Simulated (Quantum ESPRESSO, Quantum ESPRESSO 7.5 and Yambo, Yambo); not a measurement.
## Quasiparticle gap of TlCl (Fm-3m) in Yambo

How does a plane-wave GW calculation on TlCl (Fm-3m) run from the first input to the gap?

Calculated with Quantum ESPRESSO 7.5 and Yambo 5.3.0; LDA and many-body steps on it, plane waves.

## Step 1: Starting point

The structure is cubic, space group Fm-3m (No. 225). Conventional cell: a = 6.439 Å, b = 6.439 Å, c = 6.439 Å, α = 90.00°, β = 90.00°, γ = 90.00°. Nearest to Tl lie 6 Cl at 3.22 Å. Cl has 6 Tl at 3.22 Å nearest. Farther neighbours and most contacts between anions are not listed.

The cell and positions are those that the Materials Project relaxed with its own functionals (PBE, PBE+U or r2SCAN), kept fixed. This is not the form that TlCl usually takes at ambient conditions. Spin-orbit coupling is left out unless a step names it.

## Step 2: Ground state

This step: Quantum ESPRESSO 7.5; DFT, LDA, plane waves, norm-conserving pseudopotentials.

The ground-state density comes first.

The input, pw.in:

```
&control
  calculation = 'scf'
  prefix = 'x'
  outdir = 'o'
  pseudo_dir = 'pseudo'
/
&system
  ibrav = 0
  nat = 2
  ntyp = 2
  ecutwfc = 54.0
  nbnd = 15
  force_symmorphic = .true.
/
&electrons
  conv_thr = 1e-10
  electron_maxstep = 80
  mixing_beta = 0.5
/
ATOMIC_SPECIES
  Tl 204.38 Tl.upf
  Cl 35.45 Cl.upf
CELL_PARAMETERS angstrom
  0.0000000000 3.2195507644 3.2195507644
  3.2195507644 0.0000000000 3.2195507644
  3.2195507644 3.2195507644 0.0000000000
ATOMIC_POSITIONS crystal
  Tl 0.0000000000 0.0000000000 0.0000000000
  Cl 0.5000000000 0.5000000000 0.5000000000
K_POINTS automatic
  6 6 6 0 0 0
```

Run with:

```
$ OMP_NUM_THREADS=1 mpirun -n 4 pw.x -nk 4 -in pw.in > pw.out
```

Log:

```text
Program PWSCF v.7.5 starts

     This program is part of the open-source Quantum ESPRESSO suite
     for quantum simulation of materials; please cite
         "P. Giannozzi et al., J. Phys.:Condens. Matter 21 395502 (2009);
         "P. Giannozzi et al., J. Phys.:Condens. Matter 29 465901 (2017);
         "P. Giannozzi et al., J. Chem. Phys. 152 154105 (2020);
     in publications or presentations arising from this work. More details at
     Message from routine setup:
     using ibrav=0 with symmetry is DISCOURAGED, use correct ibrav instead

     G-vector sticks info

     bravais-lattice index     =            0
     lattice parameter (alat)  =       8.6042  a.u.
     unit-cell volume          =     450.4146 (a.u.)^3
     number of atoms/cell      =            2
     number of atomic types    =            2
     number of electrons       =        20.00
     number of Kohn-Sham states=           15
     kinetic-energy cutoff     =      54.0000  Ry
     charge density cutoff     =     216.0000  Ry
     scf convergence threshold =      1.0E-10
     mixing beta               =       0.5000
     number of iterations used =            8  plain     mixing
     Exchange-correlation= SLA  PW   NOGX NOGC
                           (   1   4   0   0   0   0   0)

     celldm(1)=   8.604173  celldm(2)=   0.000000  celldm(3)=   0.000000
     celldm(4)=   0.000000  celldm(5)=   0.000000  celldm(6)=   0.000000

     crystal axes: (cart. coord. in units of alat)
               a(1) = (   0.000000   0.707107   0.707107 )
               a(2) = (   0.707107   0.000000   0.707107 )
               a(3) = (   0.707107   0.707107   0.000000 )

     reciprocal axes: (cart. coord. in units 2 pi/alat)
               b(1) = ( -0.707107  0.707107  0.707107 )
               b(2) = (  0.707107 -0.707107  0.707107 )
               b(3) = (  0.707107  0.707107 -0.707107 )
     Pseudo is Norm-conserving + core correction, Zval = 13.0
     Generated using ONCVPSP code by D. R. Hamann
     Using radial grid of 1936 points,  6 beta functions with:
     Pseudo is Norm-conserving + core correction, Zval =  7.0
     Generated using ONCVPSP code by D. R. Hamann
     Using radial grid of 1016 points,  6 beta functions with:
     Tl               13.00   204.38000     Tl( 1.00)
     Cl                7.00    35.45000     Cl( 1.00)

     48 Sym. Ops., with inversion, found

   Cartesian axes

     site n.     atom                  positions (alat units)
         1        Tl     tau(   1) = (   0.0000000   0.0000000   0.0000000  )
         2        Cl     tau(   2) = (   0.7071068   0.7071068   0.7071068  )

     number of k points=    16
                       cart. coord. in units 2pi/alat
        k(    1) = (   0.0000000   0.0000000   0.0000000), wk =   0.0092593
        k(    2) = (   0.1178511   0.1178511  -0.1178511), wk =   0.0740741
        k(    3) = (   0.2357023   0.2357023  -0.2357023), wk =   0.0740741
        k(    4) = (  -0.3535534  -0.3535534   0.3535534), wk =   0.0370370
        k(    5) = (   0.2357023   0.0000000  -0.0000000), wk =   0.0555556
        k(    6) = (   0.3535534   0.1178511  -0.1178511), wk =   0.2222222
        k(    7) = (  -0.2357023  -0.4714045   0.4714045), wk =   0.2222222
        k(    8) = (  -0.1178511  -0.3535534   0.3535534), wk =   0.2222222
        k(    9) = (   0.0000000  -0.2357023   0.2357023), wk =   0.1111111
        k(   10) = (   0.4714045   0.0000000  -0.0000000), wk =   0.0555556
     [... 4 further rows ...]
        k(   15) = (  -0.1178511  -0.3535534   0.5892557), wk =   0.2222222
        k(   16) = (  -0.7071068   0.2357023   0.0000000), wk =   0.1111111

     Dense  grid:    24045 G-vectors     FFT dimensions: (  45,  45,  45)

     Initial potential from superposition of free atoms

     starting charge      19.9964, renormalised to      20.0000
     Starting wfcs are   13 randomized atomic wfcs +    2 random wfcs

     per-process dynamical memory:    23.8 Mb

     Self-consistent Calculation

     iteration #  1     ecut=    54.00 Ry     beta= 0.50

     Threshold (ethr) on eigenvalues was too large:
     Diagonalizing with lowered threshold

     total energy              =    -154.25298001 Ry
     estimated scf accuracy    <       0.07454898 Ry

     iteration #  2     ecut=    54.00 Ry     beta= 0.50

     total energy              =    -154.27287243 Ry
     estimated scf accuracy    <       0.00866707 Ry

     iteration #  3     ecut=    54.00 Ry     beta= 0.50

     total energy              =    -154.27413093 Ry
     estimated scf accuracy    <       0.00072079 Ry

     iteration #  4     ecut=    54.00 Ry     beta= 0.50

     total energy              =    -154.27418694 Ry
     estimated scf accuracy    <       0.00001218 Ry

     iteration #  5     ecut=    54.00 Ry     beta= 0.50

     total energy              =    -154.27418704 Ry
     estimated scf accuracy    <       0.00000319 Ry

     iteration #  6     ecut=    54.00 Ry     beta= 0.50

     total energy              =    -154.27418756 Ry
     estimated scf accuracy    <       0.00000175 Ry

     iteration #  7     ecut=    54.00 Ry     beta= 0.50

     total energy              =    -154.27418770 Ry
     estimated scf accuracy    <       0.00000010 Ry

     iteration #  8     ecut=    54.00 Ry     beta= 0.50

     total energy              =    -154.27418772 Ry
     estimated scf accuracy    <          1.2E-09 Ry

     iteration #  9     ecut=    54.00 Ry     beta= 0.50

     End of self-consistent calculation

          k = 0.0000 0.0000 0.0000 (  2975 PWs)   bands (ev):

   -10.1951  -6.1724  -6.1724  -6.1724  -6.1567  -6.1567  -0.6363   1.7273
     1.7273   1.7273  10.2761  10.2761  10.2761  12.2328  12.2328

          k = 0.1179 0.1179-0.1179 (  2996 PWs)   bands (ev):

   -10.1523  -6.1725  -6.1724  -6.1724  -6.1567  -6.1567  -0.9451   1.7670
     1.7670   2.1670   8.5270   9.5005   9.5005  11.9333  12.7387

          k = 0.2357 0.2357-0.2357 (  2992 PWs)   bands (ev):

   -10.0639  -6.1919  -6.1919  -6.1743  -6.1369  -6.1369  -1.4017   1.8526
     1.8526   2.9974   6.5889   8.5050   8.5050  12.1036  13.8836

          k =-0.3536-0.3536 0.3536 (  2998 PWs)   bands (ev):

     [... further k-points ...]

     highest occupied, lowest unoccupied level (ev):     3.5212    5.6967

!    total energy              =    -154.27418772 Ry
     estimated scf accuracy    <          7.5E-11 Ry

     The total energy is the sum of the following terms:
     one-electron contribution =     -41.38030369 Ry
     hartree contribution      =      32.25664582 Ry
     xc contribution           =     -46.71054828 Ry
     ewald contribution        =     -98.43998158 Ry

     convergence has been achieved in   9 iterations

     XML data file, charge density, pseudopotentials, collected wavefunctions

=------------------------------------------------------------------------------=
   JOB DONE.
=------------------------------------------------------------------------------=
```

It took 4.8 s on 4 MPI ranks of Arm Neoverse V1, shared host; peak memory 0.24 GiB; 19 s of CPU time.

This step gave:

- total energy: -2099.0073 eV
- gap: 2.175 eV
- k of the valence top: 0, 0, -0.5
- k of the conduction bottom: 0, 0, -0.5
- least direct gap: 2.175 eV

The gap is direct, at (0.000, 0.000, -0.500).

## Step 3: Bands along the symmetry lines

The cheap functional maps the bands first; the places of the edges decide which points the dearer methods must see.

The input, pw.in:

```
&control
  calculation = 'bands'
  prefix = 'x'
  outdir = 'o'
  pseudo_dir = 'pseudo'
/
&system
  ibrav = 0
  nat = 2
  ntyp = 2
  ecutwfc = 54.0
  nbnd = 16
  force_symmorphic = .true.
/
&electrons
  conv_thr = 1e-9
  electron_maxstep = 80
  diago_full_acc = .true.
  diago_thr_init = 5e-6
/
ATOMIC_SPECIES
  Tl 204.38 Tl.upf
  Cl 35.45 Cl.upf
CELL_PARAMETERS angstrom
  0.0000000000 3.2195507644 3.2195507644
  3.2195507644 0.0000000000 3.2195507644
  3.2195507644 3.2195507644 0.0000000000
ATOMIC_POSITIONS crystal
  Tl 0.0000000000 0.0000000000 0.0000000000
  Cl 0.5000000000 0.5000000000 0.5000000000
K_POINTS crystal
  50
  0.00000000 0.00000000 0.00000000 1
  0.06250000 0.00000000 0.06250000 1
  0.12500000 0.00000000 0.12500000 1
  0.18750000 0.00000000 0.18750000 1
  0.25000000 0.00000000 0.25000000 1
  0.31250000 0.00000000 0.31250000 1
  0.37500000 0.00000000 0.37500000 1
  0.43750000 0.00000000 0.43750000 1
  0.50000000 0.00000000 0.50000000 1
  0.51562500 0.03125000 0.51562500 1
  0.53125000 0.06250000 0.53125000 1
  0.54687500 0.09375000 0.54687500 1
  0.56250000 0.12500000 0.56250000 1
  0.57812500 0.15625000 0.57812500 1
  0.59375000 0.18750000 0.59375000 1
  0.60937500 0.21875000 0.60937500 1
  0.62500000 0.25000000 0.62500000 1
  0.37500000 0.37500000 0.75000000 1
  0.32812500 0.32812500 0.65625000 1
  0.28125000 0.28125000 0.56250000 1
  0.23437500 0.23437500 0.46875000 1
  0.18750000 0.18750000 0.37500000 1
  0.14062500 0.14062500 0.28125000 1
  0.09375000 0.09375000 0.18750000 1
  0.04687500 0.04687500 0.09375000 1
  0.00000000 0.00000000 0.00000000 1
  0.06250000 0.06250000 0.06250000 1
  0.12500000 0.12500000 0.12500000 1
  0.18750000 0.18750000 0.18750000 1
  0.25000000 0.25000000 0.25000000 1
  0.31250000 0.31250000 0.31250000 1
  0.37500000 0.37500000 0.37500000 1
  0.43750000 0.43750000 0.43750000 1
  0.50000000 0.50000000 0.50000000 1
  0.50000000 0.46875000 0.53125000 1
  0.50000000 0.43750000 0.56250000 1
  0.50000000 0.40625000 0.59375000 1
  0.50000000 0.37500000 0.62500000 1
  0.50000000 0.34375000 0.65625000 1
  0.50000000 0.31250000 0.68750000 1
  0.50000000 0.28125000 0.71875000 1
  0.50000000 0.25000000 0.75000000 1
  0.50000000 0.21875000 0.71875000 1
  0.50000000 0.18750000 0.68750000 1
  0.50000000 0.15625000 0.65625000 1
  0.50000000 0.12500000 0.62500000 1
  0.50000000 0.09375000 0.59375000 1
  0.50000000 0.06250000 0.56250000 1
  0.50000000 0.03125000 0.53125000 1
  0.50000000 0.00000000 0.50000000 1
```

Log:

```text
[banner, memory and clock lines left out]
Program PWSCF v.7.5 starts

     Atomic positions and unit cell read from directory:
     o/x.save/

     Message from routine setup:
     using ibrav=0 with symmetry is DISCOURAGED, use correct ibrav instead

     G-vector sticks info

     bravais-lattice index     =            0
     lattice parameter (alat)  =       8.6042  a.u.
     unit-cell volume          =     450.4146 (a.u.)^3
     number of atoms/cell      =            2
     number of atomic types    =            2
     number of electrons       =        20.00
     number of Kohn-Sham states=           16
     kinetic-energy cutoff     =      54.0000  Ry
     charge density cutoff     =     216.0000  Ry
     Exchange-correlation= SLA  PW   NOGX NOGC
                           (   1   4   0   0   0   0   0)

     celldm(1)=   8.604173  celldm(2)=   0.000000  celldm(3)=   0.000000
     celldm(4)=   0.000000  celldm(5)=   0.000000  celldm(6)=   0.000000

     crystal axes: (cart. coord. in units of alat)
               a(1) = (   0.000000   0.707107   0.707107 )
               a(2) = (   0.707107   0.000000   0.707107 )
               a(3) = (   0.707107   0.707107   0.000000 )

     reciprocal axes: (cart. coord. in units 2 pi/alat)
               b(1) = ( -0.707107  0.707107  0.707107 )
               b(2) = (  0.707107 -0.707107  0.707107 )
               b(3) = (  0.707107  0.707107 -0.707107 )
     Pseudo is Norm-conserving + core correction, Zval = 13.0
     Generated using ONCVPSP code by D. R. Hamann
     Using radial grid of 1936 points,  6 beta functions with:
     Pseudo is Norm-conserving + core correction, Zval =  7.0
     Generated using ONCVPSP code by D. R. Hamann
     Using radial grid of 1016 points,  6 beta functions with:
     Tl               13.00   204.38000     Tl( 1.00)
     Cl                7.00    35.45000     Cl( 1.00)

     48 Sym. Ops., with inversion, found

   Cartesian axes

     site n.     atom                  positions (alat units)
         1        Tl     tau(   1) = (   0.0000000   0.0000000   0.0000000  )
         2        Cl     tau(   2) = (   0.7071068   0.7071068   0.7071068  )

     number of k points=    50
                       cart. coord. in units 2pi/alat
        k(    1) = (   0.0000000   0.0000000   0.0000000), wk =   0.0400000
        k(    2) = (   0.0000000   0.0883883   0.0000000), wk =   0.0400000
        k(    3) = (   0.0000000   0.1767767   0.0000000), wk =   0.0400000
[...]
[... 38 further rows ...]
        k(   49) = (   0.0441942   0.7071068   0.0000000), wk =   0.0400000
        k(   50) = (   0.0000000   0.7071068   0.0000000), wk =   0.0400000

     Dense  grid:    24045 G-vectors     FFT dimensions: (  45,  45,  45)

     The potential is recalculated from file :
     o/x.save/charge-density

     Starting wfcs are   13 randomized atomic wfcs +    3 random wfcs

     Band Structure Calculation

     End of band structure calculation

          k = 0.0000 0.0000 0.0000 (  2975 PWs)   bands (ev):

   -10.1951  -6.1725  -6.1725  -6.1725  -6.1568  -6.1568  -0.6363   1.7273
     1.7273   1.7273  10.2761  10.2761  10.2761  12.2328  12.2328  12.2328

          k = 0.0000 0.0884 0.0000 (  3023 PWs)   bands (ev):

   -10.1866  -6.1735  -6.1705  -6.1705  -6.1605  -6.1559  -0.7030   1.7110
[...]
k = 0.0000 0.1768 0.0000 (  2998 PWs)   bands (ev):

[...]
k =-0.0000 0.2652 0.0000 (  2990 PWs)   bands (ev):

[...]
k = 0.0000 0.4419-0.0000 (  3030 PWs)   bands (ev):

[...]
k =-0.0000 0.5303 0.0000 (  3018 PWs)   bands (ev):

[...]
k = 0.0000 0.6187-0.0000 (  3018 PWs)   bands (ev):

[...]
k = 0.4640 0.4640-0.0000 (  3024 PWs)   bands (ev):

[...]
k = 0.3315 0.3315-0.0000 (  3024 PWs)   bands (ev):

[...]
k = 0.3094 0.7071-0.0000 (  3028 PWs)   bands (ev):

[...]
k = 0.2210 0.7071-0.0000 (  3028 PWs)   bands (ev):

[...]
k = 0.1768 0.7071-0.0000 (  3016 PWs)   bands (ev):

[...]
k = 0.0442 0.7071 0.0000 (  3014 PWs)   bands (ev):

[...]
k = 0.0000 0.7071 0.0000 (  3026 PWs)   bands (ev):

   -10.0469  -6.1989  -6.1322  -6.1135  -6.1135  -6.0394  -0.1360   0.4434
     1.2500   1.2500   8.3561   9.5963   9.5963   9.7523  14.8550  15.9628

     XML data file, pseudopotentials, collected wavefunctions
```

Elapsed: 5.2 s, on 4 MPI ranks; peak memory 0.22 GiB; 21 s of CPU time.

Numbers from this step:

| Item | Value |
| --- | --- |
| gap | 2.175 eV |
| k of the valence top | 0.5, 0.5, 0.5 |
| k of the conduction bottom | 0.5, 0.5, 0.5 |
| least direct gap | 2.175 eV |

The gap is 2.175 eV, as in the run before at this level.

Electronic bands along the path, in eV, zero at the top of the highest filled band:

| point | band 7 | band 8 | band 9 | band 10 | band 11 | band 12 | band 13 | band 14 |
| --- | --- | --- | --- | --- | --- | --- | --- | --- |
| Γ | -4.16 | -1.79 | -1.79 | -1.79 | 6.75 | 6.75 | 6.75 | 8.71 |
| halfway | -4.51 | -2.02 | -2.02 | -1.07 | 3.83 | 6.04 | 6.04 | 6.99 |
| X | -3.66 | -3.08 | -2.27 | -2.27 | 4.83 | 6.08 | 6.08 | 6.23 |
| halfway | -3.91 | -3.02 | -2.20 | -1.96 | 4.82 | 5.20 | 5.87 | 7.00 |
| U | -4.33 | -2.85 | -2.03 | -1.35 | 4.18 | 4.80 | 5.42 | 7.97 |
| jump to K | -4.33 | -2.85 | -2.03 | -1.35 | 4.18 | 4.80 | 5.42 | 7.97 |
| halfway | -4.74 | -2.11 | -1.61 | -0.65 | 3.46 | 5.04 | 5.33 | 9.38 |
| Γ | -4.16 | -1.79 | -1.79 | -1.79 | 6.75 | 6.75 | 6.75 | 8.71 |
| halfway | -4.71 | -1.71 | -1.71 | -0.95 | 3.95 | 5.43 | 5.43 | 8.39 |
| L | -5.11 | -1.62 | -1.62 | 0.00 | 2.18 | 4.60 | 4.60 | 9.10 |
| halfway | -4.79 | -2.22 | -1.94 | -0.62 | 3.10 | 4.80 | 4.92 | 9.55 |
| W | -4.24 | -2.68 | -2.68 | -0.91 | 4.22 | 4.87 | 4.87 | 9.58 |
| halfway | -4.02 | -2.96 | -2.39 | -1.57 | 4.82 | 5.11 | 5.24 | 7.64 |
| X | -3.66 | -3.08 | -2.27 | -2.27 | 4.83 | 6.08 | 6.08 | 6.23 |

The electronic bands as a text plot (rows in eV, shown from -8.0 to 8.2 only):

```
    7.8 |  ++            ++                                  +
    7.2 |    +++       ++                                     ++
    6.5 |+++++  +++++++            ++++++++                     +
    5.8 |     ++++++++++++       ++++    +++                   ++
    5.1 |  ++        ++++ +++++++++++       ++++      +++++++++++
    4.5 |    +    +++    ++      ++        +    +++++++   +++
    3.8 |     ++++         +    +           +          +++
    3.1 |                   ++++             ++       +
    2.4 |                                      +++++++
    1.8 |
    1.1 |
    0.4 |
   -0.2 |                   ****               *******
   -0.9 |    ***           *    ***        ****       *******
   -1.6 |*****  **      ******************************       **
   -2.3 |     ************* *******                  ***** ******
   -2.9 |          *********                             ********
   -3.6 |          *****                                      ***
   -4.3 |**********     ****     ***********           *******
   -5.0 |                   *****           ***********
   -5.6 |
   -6.3 |
   -7.0 |
   -7.7 |
         Γ           X  U|K            Γ         L        W     X
```

(Continued in part 2 of 3.)

[Paths, hosts, dates, memory and timing lines, banners, echoed tables and standing remarks are left out of the program output.]

[Logs are printed without paths, hosts, clocks, repeated set-up lines and the standing remarks that a program may print on its own settings, such as how far it seeks lower states.]

[Runs of the session that timed out or met a known fault of the program may be left out.]

[Hosts, paths, dates, database ids (printed as entryN), source tags and the programs' standing remarks are cut or masked in the printed files.]
